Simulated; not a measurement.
In doubt: masses and optical values from hybrid runs of this build are listed as unsure, which bears on the screening that GW takes from such a start.

Rows from a G0W0 calculation on In2S3 (R-3c) (G0W0 on HSE06, plane waves, PAW; 4×4×4 mesh, 1098 empty bands, screening to 170 eV), in eV. Spin-orbit coupling is left out.

```
row                      k  band  start       Σx  Σc at the solution      Vxc
  A                      Γ    v1  6.257  -18.308               1.835  -16.208
  B                      Γ    c1  8.062  -11.725              -3.729  -15.385
  C  (0.000, 0.000, 0.250)    c1  9.525  -11.848              -3.759  -15.581
  D                      Γ    c2  9.850  -10.778              -3.700  -14.498
  E  (0.000, 0.000, 0.250)    c2  9.768  -10.747              -3.676  -14.439
  F  (0.000, 0.000, 0.250)    v1  6.422  -18.565               1.814  -16.480
```

Q: Work out each quasiparticle level and how far it moved.

The quasiparticle equation reads E = start + Σx + Σc(E) − Vxc.

```
row  E (eV)  shift (eV)
  A   5.991      −0.266
  B   7.993      −0.069
  C   9.499      −0.026
  D   9.870      +0.020
  E   9.783      +0.015
  F   6.151      −0.271
```

The gap over the computed points goes from 1.64 eV to 1.84 eV.

Limits: not at the basis limit; no spin-orbit coupling.

Cost of the run (G0W0, HSE06, In2S3, 10 atoms, k-mesh 4×4×4, cutoff 420 eV, 1098 empty bands, screening cutoff 170 eV, contour deformation): 6 min of wall time on 1 × NVIDIA H100 80GB HBM3 (shared by up to 6 runs) with 3 threads of AMD EPYC 7R13 (Zen 3), shared host.

[Paths, hosts, dates, memory and timing lines, banners, echoed tables and standing remarks are left out of the program output.]

[Logs are printed without paths, hosts, clocks, repeated set-up lines and the standing remarks that a program may print on its own settings, such as how far it seeks lower states.]

[Runs of the session that timed out or met a known fault of the program may be left out.]

[Cells called generated may have been cut or substituted from an entry of the Crystallography Open Database or the Materials Project.]

[Hosts, paths, dates, database ids (printed as entryN), source tags and the programs' standing remarks are cut or masked in the printed files.]
